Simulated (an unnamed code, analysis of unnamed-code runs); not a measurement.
# How often does O try the jump in RbIO3 (R3m)?

Aim: the prefactor of a hop in RbIO3 (R3m) (V_O hop (2.8 Å), charge 0) from the modes of the moving atom at the start and at the top of a path found beforehand. Model: a cell of 60 host atoms with 1 O taken out.

Method: plane-wave PAW DFT, PBEsol; finite-difference force constants of the moving atom alone, in the unnamed code.

### 1. The structure

The cell holds 59 atoms: 12 Rb, 12 I and 35 O. Cell: a = 10.058 Å, b = 10.058 Å, c = 12.619 Å, α = 71.7°, β = 71.7°, γ = 65.8°. It derives from RbIO3 (space group R3m). Nearest the centre at fractional (0.410, 0.148, 0.555): I40 at 1.04 Å, O57 at 1.33 Å, O51 at 2.41 Å, O23 at 2.87 Å, Rb1 at 2.94 Å, Rb33 at 3.08 Å, O54 at 3.48 Å, O58 at 3.61 Å.

The cell's shortest repeat is 10.1 Å.

### 2. Vibrations of the moving atom at the start point

Harmonic transition-state theory takes the prefactor from the modes at the minimum and at the top. Only the moving atom is displaced, by 0.02 Å, which takes six displaced runs and a reference; the host's atoms are held.

q0.start.modes/input.yaml reads:

```yaml
crystal:
  lattice:
    - [-3.15487098, 5.46439688, 7.83266062]
    - [6.30974197, 5.0e-08, 7.83266065]
    - [6.30974197, 10.92879367, -7.0e-08]
  atoms:
    - { symbol: Rb, position: [0.26087364, 0.25357258, 0.36239226] }
    - { symbol: Rb, position: [0.25370534, 0.59298824, 0.03788625] }
    - { symbol: Rb, position: [0.25647953, 0.92599123, 0.2025142] }
    - { symbol: Rb, position: [0.75163125, 0.09073343, 0.29785672] }
    - { symbol: Rb, position: [0.75161947, 0.41652335, 0.45665711] }
    - { symbol: Rb, position: [0.75830113, 0.75600465, 0.12110299] }
    - { symbol: I, position: [0.01097401, -0.00289175, 0.4978754] }
    - { symbol: I, position: [-0.0004323, 0.33479439, 0.16602097] }
    - { symbol: I, position: [0.00315195, 0.66655097, 0.33424847] }
    - { symbol: I, position: [0.50366848, 0.16756756, 0.08139629] }
    - { symbol: I, position: [0.49760065, 0.50482339, 0.24771635] }
    - { symbol: I, position: [0.50419723, 0.83397744, 0.41604442] }
    - { symbol: O, position: [0.29954177, 0.25673706, 0.11100257] }
    - { symbol: O, position: [0.29551339, 0.60385251, 0.26949288] }
    - { symbol: O, position: [0.30066261, 0.92065391, 0.43822831] }
    - { symbol: O, position: [0.79501744, 0.10078379, 0.02204779] }
    - { symbol: O, position: [0.79594017, 0.42247084, 0.19671437] }
    - { symbol: O, position: [0.79972856, 0.75442734, 0.37074842] }
    - { symbol: O, position: [0.02249079, 0.20434467, 0.30389349] }
    - { symbol: O, position: [0.03405603, 0.53444595, 0.47086162] }
    - { symbol: O, position: [0.00989613, 0.87607483, 0.13926096] }
    - { symbol: O, position: [0.52498238, 0.03836827, 0.22018715] }
    - { symbol: O, position: [0.50536856, 0.37956099, 0.3895312] }
    - { symbol: O, position: [0.52893246, 0.7033206, 0.05179191] }
    - { symbol: O, position: [0.0193391, 0.20519678, 0.08271555] }
    - { symbol: O, position: [0.01661681, 0.53765676, 0.25257214] }
    - { symbol: O, position: [0.02639441, 0.86723208, 0.41594812] }
    - { symbol: O, position: [0.52091174, 0.03720029, -0.00034031] }
    - { symbol: O, position: [0.51483162, 0.37348263, 0.16693113] }
    - { symbol: O, position: [0.52912246, 0.70083166, 0.33356415] }
    - { symbol: Rb, position: [0.25838615, 0.25417835, 0.88008435] }
    - { symbol: Rb, position: [0.26128611, 0.60371431, 0.53268075] }
    - { symbol: Rb, position: [0.2600199, 0.91976736, 0.70624629] }
    - { symbol: Rb, position: [0.749658, 0.09002337, 0.78123625] }
    - { symbol: Rb, position: [0.7562057, 0.42609122, 0.95402955] }
    - { symbol: Rb, position: [0.75229994, 0.76736369, 0.61950389] }
    - { symbol: I, position: [-0.00262808, 0.00296521, 0.99887525] }
    - { symbol: I, position: [0.008589, 0.33621993, 0.66286386] }
    - { symbol: I, position: [0.00232181, 0.66789148, 0.82958242] }
    - { symbol: I, position: [0.47952808, 0.17326124, 0.5860881] }
    - { symbol: I, position: [0.49830195, 0.50275783, 0.74950159] }
    - { symbol: I, position: [0.49912202, 0.83492622, 0.91467425] }
    - { symbol: O, position: [0.29601155, 0.59790189, 0.78164991] }
    - { symbol: O, position: [0.295178, 0.91746576, 0.95192676] }
    - { symbol: O, position: [0.80894765, 0.08646039, 0.52939514] }
    - { symbol: O, position: [0.80532867, 0.42034145, 0.69132105] }
    - { symbol: O, position: [0.79906065, 0.75754737, 0.85141088] }
    - { symbol: O, position: [0.03570514, 0.20612639, 0.80040182] }
    - { symbol: O, position: [0.01566627, 0.54036499, 0.97015278] }
    - { symbol: O, position: [0.03340651, 0.86693509, 0.63675658] }
    - { symbol: O, position: [0.49819688, 0.04087209, 0.73071541] }
    - { symbol: O, position: [0.52049976, 0.37150777, 0.88730812] }
    - { symbol: O, position: [0.51862916, 0.70581054, 0.55630669] }
    - { symbol: O, position: [0.03766866, 0.20309468, 0.57940618] }
    - { symbol: O, position: [0.02987097, 0.53461192, 0.74616795] }
    - { symbol: O, position: [0.01415886, 0.87307004, 0.91696588] }
    - { symbol: O, position: [0.50100622, 0.03877283, 0.50016676] }
    - { symbol: O, position: [0.50741837, 0.37609494, 0.66779318] }
    - { symbol: O, position: [0.51752877, 0.70393128, 0.8329106] }
  symmetry: { detect: false }
basis:
  ecutwfc: 420
  xc_grid: 2
hamiltonian:
  xc: pbesol
kpoints:
  mp_grid: { grid: [1, 1, 1], shift: [0.25, 0.25, 0.25] }
scf:
  occupations: { method: fixed }
  max_iter: 150
phonons:
  supercell: [1, 1, 1]
  displaced_sites: [56]
  amplitude: 0.02
```

The run is started by

```bash
> dft run input.yaml --threads 32 --pin off --max-ram 131891MiB --backend cuda --events-out ev --progress --plain --runs-dir out
```

Numbers of over 12 decimals in the logs are rounded to 6 here.

The program printed:

```text
[... repeated set-up lines and file paths are left out, and long positions are rounded to six places ...]
Engine: dft, aarch64-unknown-linux-gnu
Pseudopotentials: kind: paw
Pseudopotential: Rb, paw, valence charge 9, recommended cutoff 420 eV (normal), Rb.paw
Pseudopotential: I, paw, valence charge 17, recommended cutoff 420 eV (normal), I.paw
Pseudopotential: O, paw, valence charge 6, recommended cutoff 420 eV (normal), O.paw
Functional definition: PBEsol
  exchange = pbesol_x
  correlation = pbesol_c
[...]
Crystal: 59 atoms, lattice volume = 1080.247 Å³
Basis set: ecut = 420 eV, 21113 PW (Γ), exchange–correlation on 144×144×180 points (8 copies of the dense FFT grid, shifted against one another)
Bands: 320, of which v1, the nominal top of the filled ones, is band 261 counted from 1 (260 counted from 0)
Symmetry: 1 space group operations
k-points: 1
Non-local potential: Rb, projectors of the file, l = 0: 3, l = 1: 2, l = 2: 2
Non-local potential: I, projectors of the file, l = 0: 2, l = 1: 2, l = 2: 2, l = 3: 2
Non-local potential: O, projectors of the file, l = 0: 2, l = 1: 2, l = 2: 1
PAW form: soft (Blöchl's): semilocal exchange-correlation on the pseudo side does not see the compensation charge
PAW frozen core: Rb, regenerated for the run's functional, and the local potential with it (the file was generated under x = pbe(κ = 0.804, μ = 0.219515), c = pbe(β = 0.066725))
PAW frozen core: I, regenerated for the run's functional, and the local potential with it (the file was generated under x = pbe(κ = 0.804, μ = 0.219515), c = pbe(β = 0.066725))
PAW frozen core: O, regenerated for the run's functional, and the local potential with it (the file was generated under x = pbe(κ = 0.804, μ = 0.219515), c = pbe(β = 0.066725))
PAW one-centre angular grid: Rb, 110 points (default); XC on 64 Gauss nodes
PAW one-centre angular grid: I, 590 points (default); XC on 64 Gauss nodes
PAW one-centre angular grid: O, 110 points (default); XC on 64 Gauss nodes
Initial density: superposition of atomic densities (neutral atoms: chi_scale 0, normalization atom), corrected by the library's trained network
Initial wavefunctions: pseudopotential atomic-orbital guess
[...]
Functional: x = pbesol(κ = 0.804, μ = 0.123457), c = pbesol(β = 0.046)
SCF iter   1: F=—  HF=-147390.087011 eV  |F-HF|=—  |Δ(HF+E_count)|=         —  Δρ=1.29e-2  dr2=1.51e0  ethr=1.77e-3  ⟨swp⟩=5.0  Hψ=1273  notcnv=0  defer=56
preconditioner: auto → Resta (q_TF=auto, 2.417 Å⁻¹)  ε∞=3.8  [insulator: Δε(μ)=1.976 eV  Ē_g=13.235 eV  n_scr=254 (ndim 8)  ℏωp=22.0 eV  f_vac=0.053  ε∞_Penn≈3.8]
SCF iter   2: F=—  HF=-147389.723460 eV  |F-HF|=—  |Δ(HF+E_count)|=   3.64e-1  Δρ=3.43e-3  dr2=7.67e-2  ethr=2.89e-4  ⟨swp⟩=3.0  Hψ=720  notcnv=0  defer=57
[...]
SCF iter  13: F=-147389.713544 eV  HF=-147389.713544 eV  |F-HF|=2.91e-11  |Δ(HF+E_count)|=   1.46e-9  Δρ=2.51e-7  dr2=6.78e-10  ethr=1.00e-12  ⟨swp⟩=24.0  Hψ=2314  notcnv=0
SCF 1 converged in 13 iterations: F = -147389.713544 eV  dr2 = 6.78e-10
  greatest PAW one-centre occupation: 1.000 electrons in one spin orbital (limit 2), on the I atom at site 6 (counted from 0), in its partial waves of l = 2
[...]
iter 1 solved again at ethr=4.19e-7 eV; its pass at ethr=3.10e-3 eV (dr2=2.19e-3 eV) is discarded
SCF iter   1: F=—  HF=-147389.709663 eV  |F-HF|=—  |Δ(HF+E_count)|=         —  Δρ=8.40e-4  dr2=2.38e-3  ethr=4.19e-7  ⟨swp⟩=3.0  Hψ=1239  notcnv=0  defer=57
SCF iter   2: F=—  HF=-147389.709037 eV  |F-HF|=—  |Δ(HF+E_count)|=   6.26e-4  Δρ=3.85e-4  dr2=6.21e-4  ethr=4.19e-7  ⟨swp⟩=2.0  Hψ=444  notcnv=0  defer=57
[...]
SCF iter  12: F=-147389.710882 eV  HF=-147389.710882 eV  |F-HF|=2.91e-11  |Δ(HF+E_count)|=    0.00e0  Δρ=3.61e-8  dr2=1.62e-11  ethr=1.00e-12  ⟨swp⟩=4.0  Hψ=987  notcnv=0
SCF 2 converged in 12 iterations: F = -147389.710882 eV  dr2 = 1.62e-11
[...]
iter 1 solved again at ethr=2.64e-9 eV; its pass at ethr=3.10e-3 eV (dr2=1.38e-5 eV) is discarded
[...]
SCF 3 converged in 8 iterations: F = -147389.711030 eV  dr2 = 4.10e-11
[...]
SCF 4 converged in 12 iterations: F = -147389.712378 eV  dr2 = 7.65e-12
[...]
SCF 5 converged in 7 iterations: F = -147389.712407 eV  dr2 = 4.70e-11
[...]
SCF 6 converged in 11 iterations: F = -147389.712355 eV  dr2 = 7.14e-11
[...]
SCF 7 converged in 8 iterations: F = -147389.712245 eV  dr2 = 2.79e-11
SCF converged after 13 iterations
[...]
[... 2 atoms left out ...]
  atom  51  O      0.00213616    -0.00155083     0.00228877
  [... 2 atoms left out ...]
  atom  54  O      0.00017833     0.00179200     0.00010894
  [... 2 atoms left out ...]
  atom  57  O     -0.00040069    -0.00064516     0.00293490
  atom  58  O      0.00421319     0.00080671     0.00475582
  [... 1 atom left out ...]
  max |Σ_I F_I| component: 1.94e-5 eV/Å
--- Band table (eV) ---
  k-point 0: bands = ["-41.3884", "-41.3795", "-41.3163", "-41.3141", [... 49 left out ...] "-40.9999", "-40.9509", "-40.1416", "-40.1"]
--- Phonons: 6 displaced members + reference (amplitude 0.02 Å, Σ member SCF iterations 58) ---
  symmetry images taken by strict's conditions (phonons.symmetry_images: auto; settled by no image being taken that strict refuses)
  force constants formed among 1 of 59 sites (O 56); the other 58 at rest. The modes move the named sites alone.
  the frequencies, the zero-point energy and the sums are of the block with the acoustic sum rule laid on its rows. Row sums over every site: 5.8e-5 eV/Å² at the most
  transpose residual: 4.5e-3 eV/Å²
  largest component of a force at the reference: 2.9e-3 eV/Å on a named site, 1.5e-2 eV/Å on a site at rest
  frequencies among the named sites at Γ of the cell (cm⁻¹): 131.46 207.90 602.46
  unstable modes among the named sites: 0
  frequencies as built, with no sum rule (cm⁻¹): 131.46 207.89 602.46
  zero-point energy: 0.058385 eV/cell   skipped modes (ω ≤ 0): 0
  not written: the harmonic force-constant file, the file of eigenvectors (these modes' are written with the force constants), the density of states and the dispersion, which are of every site
```

Wall time 3 s (1 × NVIDIA GB200 with 32 threads of Arm Neoverse V2, shared host); peak memory 1.9 GiB.

Read from the output:

* free energy: -147389.7135 eV
* frequencies of moving atom: 131.5, 207.9, 602.5 cm⁻¹ (negative: imaginary)

The three modes are 131, 208 and 602 cm⁻¹: all real, a minimum for this atom with the others held.

### 3. Vibrations of the moving atom at the top of the path

The same at the top, where the mode along the path should be imaginary.

q0.top.modes/input.yaml reads:

```yaml
crystal:
  lattice:
    - [-3.15487098, 5.46439688, 7.83266062]
    - [6.30974197, 5.0e-08, 7.83266065]
    - [6.30974197, 10.92879367, -7.0e-08]
  atoms:
    - { symbol: Rb, position: [0.24599477, 0.26798046, 0.35422511] }
    - { symbol: Rb, position: [0.25816587, 0.59171926, 0.03690244] }
[... 9 atom lines left out ...]
    - { symbol: I, position: [0.50248356, 0.83883126, 0.41424252] }
[... 2 atom lines left out ...]
    - { symbol: O, position: [0.29990547, 0.91595247, 0.43150274] }
[... 7 atom lines left out ...]
    - { symbol: O, position: [0.50881918, 0.37979918, 0.38769571] }
[... 9 atom lines left out ...]
    - { symbol: Rb, position: [0.25269574, 0.90321342, 0.71711033] }
[... 4 atom lines left out ...]
    - { symbol: I, position: [0.01058262, 0.32448104, 0.65983928] }
[... 1 atom line left out ...]
    - { symbol: I, position: [0.45891661, 0.18615697, 0.59784387] }
[... 4 atom lines left out ...]
    - { symbol: O, position: [0.80358409, 0.07591201, 0.52412025] }
[... 5 atom lines left out ...]
    - { symbol: O, position: [0.50059742, 0.03920607, 0.73392971] }
[... 2 atom lines left out ...]
    - { symbol: O, position: [-0.01408343, 0.21120937, 0.58401224] }
[... 2 atom lines left out ...]
    - { symbol: O, position: [0.32465085, 0.13295506, 0.55833189] }
    - { symbol: O, position: [0.5503835, 0.36615401, 0.66192017] }
    - { symbol: O, position: [0.51353904, 0.70658295, 0.83518442] }
  symmetry: { detect: false }
basis:
  ecutwfc: 420
  xc_grid: 2
hamiltonian:
  xc: pbesol
kpoints:
  mp_grid: { grid: [1, 1, 1], shift: [0.25, 0.25, 0.25] }
scf:
  occupations: { method: fixed }
  max_iter: 150
phonons:
  supercell: [1, 1, 1]
  displaced_sites: [56]
  amplitude: 0.02
```

The program printed:

```text
[...]
Crystal: 59 atoms, lattice volume = 1080.247 Å³
Basis set: ecut = 420 eV, 21113 PW (Γ), exchange–correlation on 144×144×180 points (8 copies of the dense FFT grid, shifted against one another)
Bands: 320, of which v1, the nominal top of the filled ones, is band 261 counted from 1 (260 counted from 0)
[... 1 set-up line as in the run before ...]
k-points: 1
[...]
SCF iter   1: F=—  HF=-147389.795189 eV  |F-HF|=—  |Δ(HF+E_count)|=         —  Δρ=1.29e-2  dr2=1.53e0  ethr=1.77e-3  ⟨swp⟩=6.0  Hψ=1278  notcnv=0  defer=57
[...]
SCF iter   2: F=—  HF=-147389.429022 eV  |F-HF|=—  |Δ(HF+E_count)|=   3.66e-1  Δρ=3.58e-3  dr2=9.00e-2  ethr=2.93e-4  ⟨swp⟩=3.0  Hψ=543  notcnv=0  defer=57
[...]
SCF iter  14: F=-147389.414328 eV  HF=-147389.414328 eV  |F-HF|=2.91e-10  |Δ(HF+E_count)|=  5.82e-10  Δρ=1.83e-7  dr2=4.49e-10  ethr=1.00e-12  ⟨swp⟩=23.0  Hψ=2280  notcnv=0
SCF 1 converged in 14 iterations: F = -147389.414328 eV  dr2 = 4.49e-10
[...]
SCF iter   2: F=—  HF=-147389.412509 eV  |F-HF|=—  |Δ(HF+E_count)|=   3.49e-4  Δρ=3.07e-4  dr2=2.59e-4  ethr=1.93e-7  ⟨swp⟩=2.0  Hψ=444  notcnv=0  defer=57
[...]
SCF iter  11: F=-147389.414394 eV  HF=-147389.414394 eV  |F-HF|=2.91e-11  |Δ(HF+E_count)|=  1.75e-10  Δρ=6.92e-8  dr2=5.44e-11  ethr=1.00e-12  ⟨swp⟩=3.0  Hψ=1181  notcnv=0
SCF 2 converged in 11 iterations: F = -147389.414394 eV  dr2 = 5.44e-11
[...]
SCF 3 converged in 8 iterations: F = -147389.414299 eV  dr2 = 3.72e-11
[...]
SCF 4 converged in 12 iterations: F = -147389.411925 eV  dr2 = 1.81e-11
[...]
SCF 5 converged in 7 iterations: F = -147389.411820 eV  dr2 = 6.03e-11
[...]
SCF 6 converged in 12 iterations: F = -147389.410880 eV  dr2 = 2.69e-11
[...]
SCF 7 converged in 8 iterations: F = -147389.410991 eV  dr2 = 3.36e-11
SCF converged after 14 iterations
[...]
atom  51  O      0.00183170    -0.00396969     0.00329003
  [... 5 atoms left out ...]
  atom  57  O      0.00224389     0.00351985     0.00046958
  atom  58  O      0.00525489     0.00424331     0.00180773
  [... 1 atom left out ...]
  max |Σ_I F_I| component: 8.68e-6 eV/Å
--- Band table (eV) ---
[...]
transpose residual: 3.9e-3 eV/Å²
[...]
frequencies among the named sites at Γ of the cell (cm⁻¹): -79.44 272.18 654.00
  unstable modes among the named sites: 1
  frequencies as built, with no sum rule (cm⁻¹): -79.44 272.18 654.00
  zero-point energy: 0.057416 eV/cell   skipped modes (ω ≤ 0): 1, of them read as no rigid motion or as one in doubt: 1 (1.000e0 modes/cell left out, lowest -79.44 cm⁻¹)
[...]
```

Elapsed: 4.3 s, on 1 × NVIDIA GB200 with 32 threads; peak memory 1.9 GiB.

Read from the output:

* free energy: -147389.4143 eV
* frequencies of moving atom: -79.44, 272.2, 654.0 cm⁻¹ (negative: imaginary)

The three modes are 79i, 272 and 654 cm⁻¹: one imaginary, a saddle of first order for this atom with the others held.

### 4. Attempt frequency and hop rate

Analysis of the runs above: harmonic transition-state theory from the moving atom's modes alone (Vineyard), PBEsol.

It gives:

- attempt frequency: 2.773 THz

Hop rate against temperature:

| temperature (K) | hop rate (1/s) |
| --- | --- |
| 200 | 79994 |
| 300 | 2.6e7 |
| 400 | 4.7e8 |
| 600 | 8.5e9 |
| 800 | 3.6e10 |
| 1000 | 8.6e10 |

### 5. Results

| Item | Value |
| --- | --- |
| attempt frequency (attempt frequency and hop rate) | 2.77 THz |

The attempt frequency, the product of the three frequencies at the start over that of the two real ones at the top (Vineyard), is 2.8 THz. With the barrier of 0.30 eV it gives 8.5e+09 hops a second at 600 K along this one path; equivalent neighbouring sites multiply that. The host's atoms were held, though they move along the path too, so the prefactor is rough. Keep in mind: one k-point off the zone centre stands for the whole zone; spin–orbit coupling, which can matter with heavy atoms, is left out.

[Logs are printed without paths, hosts, clocks, repeated set-up lines and the standing remarks that a program may print on its own settings, such as how far it seeks lower states.]

[Hosts, paths, dates, database ids (printed as entryN), source tags and the programs' standing remarks are cut or masked in the printed files.]
